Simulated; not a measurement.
# Na_Zn-H (0) in a 96-atom cell of ZnO (P6_3mc)

Wanted: the geometry of Na_Zn-H at charge 0 in ZnO (P6_3mc), and the states that it brings. We take a cell of 96 host atoms with 1 Na put on a site of the host and 1 H added.

Method: plane-wave PAW DFT, PBE; relaxation and single points of a defect supercell.

### 1. The starting structure

The cell holds 97 atoms: 47 Zn, 48 O, 1 Na and 1 H. Cell: a = 11.360 Å, b = 11.360 Å, c = 10.586 Å, α = 90.0°, β = 90.0°, γ = 120.0°. It derives from ZnO (space group P6_3mc). Nearest the centre at fractional (0.500, 0.333, 0.499): Na52 at 0.00 Å, O83 at 2.00 Å, O12 at 2.00 Å, O58 at 2.00 Å, O67 at 2.01 Å, H97 at 3.01 Å, Zn74 at 3.25 Å, Zn3 at 3.25 Å.

Screening for the image-charge correction: ε∞ = (5.21, 5.21, 5.27), ε0 = (10.55, 10.55, 11.59), computed on the host (DFPT, PBE).

The cell's shortest repeat is 10.6 Å.

### 2. Relaxing the atoms, PBE

Each atom starts 0.05 Å or so off its site in a random direction: a symmetric start keeps its symmetry, and would miss off-centre moves and Jahn–Teller distortions. Forces are taken at the zone centre alone.

q0.relax_smeared/input.yaml reads:

```yaml
crystal:
  lattice:
    - [9.83804582, 5.67999829, 0.0]
    - [-9.83804572, 5.67999846, 0.0]
    - [0.0, 0.0, 10.58613899]
  atoms:
    - { symbol: Zn, position: [0.0, 0.16666667, 0.24922452] }
    - { symbol: Zn, position: [0.16666667, 0.0, 0.24922452] }
    - { symbol: Zn, position: [0.33333333, 0.33333333, 0.24922452] }
[... 1 atom line left out ...]
    - { symbol: Zn, position: [0.16666667, 0.16666667, 0.49922452] }
    - { symbol: Zn, position: [0.33333333, 0.0, 0.49922452] }
[... 1 atom line left out ...]
    - { symbol: O, position: [0.16666667, 0.16666667, 0.18877548] }
    - { symbol: O, position: [0.33333333, 0.0, 0.18877548] }
    - { symbol: O, position: [0.0, 0.16666667, 0.43877548] }
    - { symbol: O, position: [0.16666667, 0.0, 0.43877548] }
    - { symbol: O, position: [0.33333333, 0.33333333, 0.43877548] }
[... 1 atom line left out ...]
    - { symbol: Zn, position: [0.16666667, 0.0, 0.74922452] }
    - { symbol: Zn, position: [0.33333333, 0.33333333, 0.74922452] }
[... 4 atom lines left out ...]
    - { symbol: O, position: [0.16666667, 0.16666667, 0.68877548] }
    - { symbol: O, position: [0.33333333, 0.0, 0.68877548] }
[... 2 atom lines left out ...]
    - { symbol: O, position: [0.33333333, 0.33333333, 0.93877548] }
[... 5 atom lines left out ...]
    - { symbol: Zn, position: [0.33333333, 0.5, 0.49922452] }
[... 2 atom lines left out ...]
    - { symbol: O, position: [0.33333333, 0.5, 0.18877548] }
    - { symbol: O, position: [0.0, 0.66666667, 0.43877548] }
[... 10 atom lines left out ...]
    - { symbol: O, position: [0.33333333, 0.5, 0.68877548] }
[... 3 atom lines left out ...]
    - { symbol: Zn, position: [0.5, 0.16666667, 0.24922452] }
[... 1 atom line left out ...]
    - { symbol: Zn, position: [0.83333333, 0.33333333, 0.24922452] }
    - { symbol: Na, position: [0.5, 0.33333333, 0.49922452] }
    - { symbol: Zn, position: [0.66666667, 0.16666667, 0.49922452] }
[... 1 atom line left out ...]
    - { symbol: O, position: [0.5, 0.33333333, 0.18877548] }
    - { symbol: O, position: [0.66666667, 0.16666667, 0.18877548] }
[... 1 atom line left out ...]
    - { symbol: O, position: [0.5, 0.16666667, 0.43877548] }
[... 1 atom line left out ...]
    - { symbol: O, position: [0.83333333, 0.33333333, 0.43877548] }
    - { symbol: Zn, position: [0.5, 0.16666667, 0.74922452] }
[... 1 atom line left out ...]
    - { symbol: Zn, position: [0.83333333, 0.33333333, 0.74922452] }
[... 3 atom lines left out ...]
    - { symbol: O, position: [0.5, 0.33333333, 0.68877548] }
    - { symbol: O, position: [0.66666667, 0.16666667, 0.68877548] }
[... 1 atom line left out ...]
    - { symbol: O, position: [0.5, 0.16666667, 0.93877548] }
[... 2 atom lines left out ...]
    - { symbol: Zn, position: [0.5, 0.66666667, 0.24922452] }
    - { symbol: Zn, position: [0.66666667, 0.5, 0.24922452] }
[... 2 atom lines left out ...]
    - { symbol: Zn, position: [0.66666667, 0.66666667, 0.49922452] }
    - { symbol: Zn, position: [0.83333333, 0.5, 0.49922452] }
[... 1 atom line left out ...]
    - { symbol: O, position: [0.66666667, 0.66666667, 0.18877548] }
    - { symbol: O, position: [0.83333333, 0.5, 0.18877548] }
    - { symbol: O, position: [0.5, 0.66666667, 0.43877548] }
    - { symbol: O, position: [0.66666667, 0.5, 0.43877548] }
[... 1 atom line left out ...]
    - { symbol: Zn, position: [0.5, 0.66666667, 0.74922452] }
    - { symbol: Zn, position: [0.66666667, 0.5, 0.74922452] }
[... 5 atom lines left out ...]
    - { symbol: O, position: [0.66666667, 0.66666667, 0.68877548] }
    - { symbol: O, position: [0.83333333, 0.5, 0.68877548] }
[... 1 atom line left out ...]
    - { symbol: O, position: [0.66666667, 0.5, 0.93877548] }
[... 1 atom line left out ...]
    - { symbol: H, position: [0.248679, 0.333334, 0.407979] }
  host:
    repeats: [2, 2, 2]
    atoms:
      - { symbol: Zn, position: [0.0, 0.33333333, 0.49844904] }
      - { symbol: Zn, position: [0.33333333, 0.0, 0.49844904] }
      # ... 10 more atoms of the perfect host
basis:
  ecutwfc: 420
  xc_grid: 2
hamiltonian:
  xc: pbe
kpoints:
  mp_grid: { grid: [1, 1, 1] }
scf:
  occupations: { method: fermi_dirac, width: 0.01 }
  max_iter: 60
output:
  forces: true
  charged_corrections:
    epsilon: [5.21, 5.21, 5.27]
    static_epsilon: [10.55, 10.55, 11.59]
    defect_position: [0.5, 0.333333, 0.499225]
relax:
  f_tol: 0.01
  max_steps: 80
  random_displacement: { amplitude: 0.05, seed: 4041 }
checkpoint:
  write: "../q0.relax_smeared.run"
  compress: false
  write_wavefunctions: true
  write_every: 100000
```

Launch:

```console
> dft run input.yaml --threads 4 --pin off --max-ram 7536MiB --backend cpu --events-out ev --progress --plain --runs-dir out
```

Numbers of over 12 decimals in the logs are rounded to 6 here.

Output:

```text
[... repeated set-up lines and file paths are left out, and long positions are rounded to six places ...]
Engine: dft, aarch64-unknown-linux-gnu
Pseudopotentials: kind: paw
Pseudopotential: Zn, paw, valence charge 12, recommended cutoff 420 eV (normal), Zn.paw
Pseudopotential: O, paw, valence charge 6, recommended cutoff 420 eV (normal), O.paw
Pseudopotential: Na, paw, valence charge 9, recommended cutoff 420 eV (normal), Na.paw
Pseudopotential: H, paw, valence charge 1, recommended cutoff 420 eV (normal), H.paw
Functional definition: PBE
  parameter kappa = 0.804
  parameter beta = 0.066725
  exchange = pbe_x(kappa = kappa, mu = beta*pi^2/3)
  correlation = pbe_c(beta = beta)
Crystal: 97 atoms, lattice volume = 1183.109 Å³
Basis set: ecut = 420 eV, 23045 PW (Γ), exchange–correlation on 160×160×144 points (8 copies of the dense FFT grid, shifted against one another)
Bands: 528, of which v1, the nominal top of the filled ones, is band 431 counted from 1 (430 counted from 0)
Symmetry: 1 space group operations
k-points: 1
Non-local potential: Zn, projectors of the file, l = 0: 2, l = 1: 2, l = 2: 3, l = 3: 1
Non-local potential: O, projectors of the file, l = 0: 2, l = 1: 2, l = 2: 1
Non-local potential: Na, projectors of the file, l = 0: 3, l = 1: 2, l = 2: 1
Non-local potential: H, projectors of the file, l = 0: 2, l = 1: 1
PAW form: soft (Blöchl's): semilocal exchange-correlation on the pseudo side does not see the compensation charge
PAW one-centre angular grid: Zn, 590 points (default); XC on 64 Gauss nodes
PAW one-centre angular grid: O, 110 points (default); XC on 64 Gauss nodes
PAW one-centre angular grid: Na, 110 points (default); XC on 64 Gauss nodes
PAW one-centre angular grid: H, 110 points (default); XC on 64 Gauss nodes
Initial density: superposition of atomic densities (neutral atoms: chi_scale 0, normalization atom), corrected by the library's trained network
Initial wavefunctions: pseudopotential atomic-orbital guess
Functional: x = pbe(κ = 0.804, μ = 0.219515), c = pbe(β = 0.066725)
SCF iter   1: F=—  HF=-184747.759348 eV  |F-HF|=—  |Δ(HF+E_count)|=         —  Δρ=1.57e-3  dr2=3.26e-2  ethr=1.77e-3  ⟨swp⟩=6.0  Hψ=2242  notcnv=0
preconditioner: auto → Resta (q_TF=auto, 2.588 Å⁻¹)  ε∞=7.4  [insulator: Δε(μ)=0.606 eV  Ē_g=12.549 eV  σ=0.010 eV  W_gap=1.00  n_scr=332 (ndim 8)  ℏωp=31.7 eV  f_vac=0.043  D(μ)=0.00/eV (n_scr^D=0)  ε∞_Penn≈7.4]
SCF iter   2: F=—  HF=-184747.760463 eV  |F-HF|=—  |Δ(HF+E_count)|=   1.12e-3  Δρ=7.77e-4  dr2=8.38e-3  ethr=3.79e-6  ⟨swp⟩=2.0  Hψ=1048  notcnv=0  defer=88
SCF iter   3: F=—  HF=-184747.762137 eV  |F-HF|=—  |Δ(HF+E_count)|=   1.67e-3  Δρ=3.58e-4  dr2=3.36e-3  ethr=9.73e-7  ⟨swp⟩=2.0  Hψ=879  notcnv=0  defer=88
SCF iter   4: F=—  HF=-184747.762037 eV  |F-HF|=—  |Δ(HF+E_count)|=   9.97e-5  Δρ=1.58e-4  dr2=3.47e-4  ethr=3.89e-7  ⟨swp⟩=2.0  Hψ=879  notcnv=0  defer=88
SCF iter   5: F=—  HF=-184747.763440 eV  |F-HF|=—  |Δ(HF+E_count)|=   1.40e-3  Δρ=8.14e-5  dr2=9.25e-5  ethr=4.03e-8  ⟨swp⟩=2.0  Hψ=871  notcnv=0  defer=88
SCF iter   6: F=—  HF=-184747.763440 eV  |F-HF|=—  |Δ(HF+E_count)|=   4.63e-7  Δρ=2.84e-5  dr2=1.02e-5  ethr=1.07e-8  ⟨swp⟩=2.0  Hψ=870  notcnv=0  defer=88
SCF iter   7: F=—  HF=-184747.763443 eV  |F-HF|=—  |Δ(HF+E_count)|=   2.58e-6  Δρ=2.16e-5  dr2=4.43e-6  ethr=2.90e-10  ⟨swp⟩=5.0  Hψ=1842  notcnv=0
SCF iter   8: F=-184747.763443 eV  HF=-184747.763442 eV  |F-HF|=2.57e-7  |Δ(HF+E_count)|=   1.91e-7  Δρ=5.71e-6  dr2=3.64e-7  ethr=2.90e-10  ⟨swp⟩=5.0  Hψ=1783  notcnv=0
SCF 1 converged in 8 iterations: F = -184747.763443 eV  dr2 = 3.64e-7
  greatest PAW one-centre occupation: 1.001 electrons in one spin orbital (limit 2), on the Na atom at site 51 (counted from 0), in its partial waves of l = 1
relax step   1: F+E_penalty+E_count = -184747.76344260 eV  Δ(F+E_penalty+E_count) = +0.000e0 eV  max|allowed force component| = 2.549e0 eV/Å  Δτ_max = 0.0000 Å  (8 SCF iters, dr2 threshold 2.50e-6 eV, accepted)
[... the SCF cycles and remarks between the steps are left out from here to the last step ...]
relax step   2: F+E_penalty+E_count = -184749.90598346 eV  Δ(F+E_penalty+E_count) = -2.143e0 eV  max|allowed force component| = 1.480e0 eV/Å  Δτ_max = 0.1332 Å  (7 SCF iters, dr2 threshold 1.00e-4 eV, accepted)
relax step   3: F+E_penalty+E_count = -184751.13164199 eV  Δ(F+E_penalty+E_count) = -1.226e0 eV  max|allowed force component| = 3.139e-1 eV/Å  Δτ_max = 0.1979 Å  (7 SCF iters, dr2 threshold 1.00e-4 eV, accepted)
relax step   4: F+E_penalty+E_count = -184751.19136005 eV  Δ(F+E_penalty+E_count) = -5.972e-2 eV  max|allowed force component| = 9.863e-1 eV/Å  Δτ_max = 0.2000 Å  (8 SCF iters, dr2 threshold 6.16e-6 eV, accepted)
relax step   5: F+E_penalty+E_count = -184751.22940164 eV  Δ(F+E_penalty+E_count) = -3.804e-2 eV  max|allowed force component| = 9.111e-2 eV/Å  Δτ_max = 0.0896 Å  (6 SCF iters, dr2 threshold 6.08e-5 eV, accepted)
relax step   6: F+E_penalty+E_count = -184751.23081616 eV  Δ(F+E_penalty+E_count) = -1.415e-3 eV  max|allowed force component| = 2.179e-2 eV/Å  Δτ_max = 0.0249 Å  (7 SCF iters, dr2 threshold 5.19e-7 eV, accepted)
SCF iter   1: F=—  HF=-184751.229437 eV  |F-HF|=—  |Δ(HF+E_count)|=         —  Δρ=1.78e-4  dr2=1.50e-4  ethr=1.51e-7  ⟨swp⟩=4.0  Hψ=1299  notcnv=0  defer=88
SCF iter   2: F=—  HF=-184751.229399 eV  |F-HF|=—  |Δ(HF+E_count)|=   3.85e-5  Δρ=8.93e-5  dr2=3.84e-5  ethr=1.74e-8  ⟨swp⟩=3.0  Hψ=1031  notcnv=0  defer=88
SCF iter   3: F=—  HF=-184751.230934 eV  |F-HF|=—  |Δ(HF+E_count)|=   1.54e-3  Δρ=1.63e-5  dr2=2.79e-6  ethr=4.46e-9  ⟨swp⟩=3.0  Hψ=872  notcnv=0  defer=88
SCF iter   4: F=—  HF=-184751.230934 eV  |F-HF|=—  |Δ(HF+E_count)|=   1.21e-7  Δρ=9.12e-6  dr2=9.47e-7  ethr=3.23e-10  ⟨swp⟩=3.0  Hψ=871  notcnv=0  defer=88
SCF iter   5: F=—  HF=-184751.230934 eV  |F-HF|=—  |Δ(HF+E_count)|=   9.07e-8  Δρ=2.76e-6  dr2=1.29e-7  ethr=1.10e-10  ⟨swp⟩=2.0  Hψ=870  notcnv=0  defer=88
SCF iter   6: F=-184751.230934 eV  HF=-184751.230934 eV  |F-HF|=3.91e-8  |Δ(HF+E_count)|=   1.30e-8  Δρ=1.99e-6  dr2=4.67e-8  ethr=1.16e-11  ⟨swp⟩=5.0  Hψ=1782  notcnv=0
SCF 7 converged in 6 iterations: F = -184751.230934 eV  dr2 = 4.67e-8
relax step   7: F+E_penalty+E_count = -184751.23093397 eV  Δ(F+E_penalty+E_count) = -1.178e-4 eV  max|allowed force component| = 5.435e-3 eV/Å  Δτ_max = 0.0028 Å  (6 SCF iters, accepted)
NSCF: frozen V_eff on 1 k-points
the band table was solved once a step of the walk had ended and its energy, with any forces and stress, was formed, with the checks that follow a solve (1709 applications of the Hamiltonian). They found nothing against the state; [...]
SCF converged after 6 iterations
Free energy (F): -184751.230934 eV
Harris-Foulkes:  -184751.230934 eV  (|F-HF|=3.91e-8)
Internal energy: -184751.230934 eV  (E = F + TS)
E sigma→0 (E₀):  -184751.230934 eV
Fermi energy:    7.099826 eV
--- Per-component energies (eV) ---
  E_band       = 994.611544
  E_kinetic    = 14659.221521
  E_local      = -97240.780997  (includes V_loc(G=0)·N_el)
  E_nonlocal   = 31545.454411
  E_hartree    = 39868.708641
  E_xc         = -9979.197022
  E_vxc        = -6951.729878  (∫ρ·V_xc dr)
  E_paw        = -93969.035403  (= ΣΔE_a)
  E_vpaw       = -20755.081282  (= ΣTr[D̂ρ^β])
  E_aug_tail   = 0.099079  (compensation charges beyond the density's cutoff)
  E_ewald      = -69635.701164
  E_smearing   = -0.000000  (= −TS)
  E_closure    = 0.000000  (closes the sum)
  Σ components = -184751.230934   (vs F -184751.230934, Δ=0.00e0)
--- Forces (eV/Å), atoms counted from 1 ---
  atom   1  Zn     0.00066613     0.00070606     0.00029725
  atom   2  Zn    -0.00074798     0.00038068    -0.00002563
  atom   3  Zn     0.00053164     0.00052157    -0.00312411
  [... 8 atoms left out ...]
  atom  12  O      0.00543336     0.00363138     0.00194342
  [... 2 atoms left out ...]
  atom  15  Zn     0.00047866     0.00026584     0.00044550
  [... 36 atoms left out ...]
  atom  52  Na    -0.00488041    -0.00309516     0.00375027
  [... 5 atoms left out ...]
  atom  58  O      0.00108972    -0.00153673    -0.00139951
  [... 8 atoms left out ...]
  atom  67  O     -0.00091478    -0.00040186    -0.00310777
  [... 6 atoms left out ...]
  atom  74  Zn     0.00036278    -0.00026841    -0.00035861
  [... 8 atoms left out ...]
  atom  83  O     -0.00080481     0.00188103    -0.00145700
  [... 2 atoms left out ...]
  atom  86  Zn    -0.00062711    -0.00081146    -0.00050782
  [... 10 atoms left out ...]
  atom  97  H     -0.00161938    -0.00138308    -0.00083050
  max |Σ_I F_I| component: 2.23e-4 eV/Å
--- Band table (eV) ---
  k-point 0: bands = ["-42.6058", "-14.6027", "-14.5590", "-14.5577", [... 520 left out ...] "16.1049", "16.1612", "16.2105", "16.5535"]
--- Relaxed structure (7 steps of the walk, 7 accepted, 0 SCFs on fresh bases) ---
  F+E_penalty+E_count = -184751.23093397 eV   max|allowed force component| = 5.435e-3 eV/Å
  atoms:
    - { symbol: Zn, position: [-0.001536, 0.164900, 0.248279] }
    - { symbol: Zn, position: [0.167574, -0.001017, 0.249048] }
    - { symbol: Zn, position: [0.336411, 0.333532, 0.227383] }
    [... 8 atoms left out ...]
    - { symbol: O, position: [0.294839, 0.333544, 0.425437] }
    [... 2 atoms left out ...]
    - { symbol: Zn, position: [0.334555, 0.333538, 0.755428] }
    [... 36 atoms left out ...]
    - { symbol: Na, position: [0.488852, 0.333544, 0.493677] }
    [... 5 atoms left out ...]
    - { symbol: O, position: [0.498388, 0.152700, 0.433064] }
    [... 8 atoms left out ...]
    - { symbol: O, position: [0.498286, 0.333537, 0.704672] }
    [... 6 atoms left out ...]
    - { symbol: Zn, position: [0.670993, 0.503049, 0.249337] }
    [... 8 atoms left out ...]
    - { symbol: O, position: [0.679228, 0.514376, 0.433065] }
    [... 2 atoms left out ...]
    - { symbol: Zn, position: [0.665817, 0.498938, 0.748989] }
    [... 10 atoms left out ...]
    - { symbol: H, position: [0.211587, 0.333599, 0.400823] }
```

The job ended after 2.4 min (4 threads of Arm Neoverse V1, shared host; peak memory 2.1 GiB).

Step by step:

```
step  energy less that of the first step (eV)  largest force component (eV/Å)
   1                                   0.0000                          2.5489
   2                                  -2.1425                          1.4805
   3                                  -3.3682                          0.3139
   4                                  -3.4279                          0.9863
   5                                  -3.4660                          0.0911
   6                                  -3.4674                          0.0218
   7                                  -3.4675                          0.0054
```

The atoms that moved most (Å, from the sites as typed, ahead of the random displacement, the mean shift of all atoms taken out):

```csv
atom,dx,dy,dz,length
O12,-0.378,-0.218,-0.143,0.459
H97,-0.365,-0.210,-0.078,0.428
Zn30,-0.153,0.156,0.114,0.246
Zn5,0.058,-0.210,0.113,0.246
Zn3,0.031,0.018,-0.233,0.236
O67,-0.016,-0.009,0.166,0.167
O58,0.124,-0.089,-0.063,0.165
O83,-0.015,0.152,-0.063,0.165
```

The largest force component ends at 0.0054 eV/Å, within the tolerance of 0.01 eV/Å. The energy fell by 3.47 eV, counted from the randomly displaced start.

Neighbours of the ideal centre at the end:

```
atom  distance (Å)
Na52         0.141
 O58         2.160
 O83         2.163
 O67         2.175
 O12         2.459
Zn61         3.244
Zn86         3.246
Zn53         3.254
Zn78         3.257
Zn49         3.276
Zn74         3.278
 O55         3.286
Zn15         3.300
 Zn6         3.307
Zn77         3.311
```

Neighbours of the added atoms: H97: O12 0.98, O35 2.21, O10 2.21 Å.

(Continued in part 2 of 2.)

[Logs are printed without paths, hosts, clocks, repeated set-up lines and the standing remarks that a program may print on its own settings, such as how far it seeks lower states.]

[Hosts, paths, dates, database ids (printed as entryN), source tags and the programs' standing remarks are cut or masked in the printed files.]

[A defect's name tells the site on which it was built; relaxed atoms can leave that site.]

[For some hosts the program warned that the k-mesh of the response run may be too coarse for force constants and the static dielectric constant; such warnings are not shown here.]
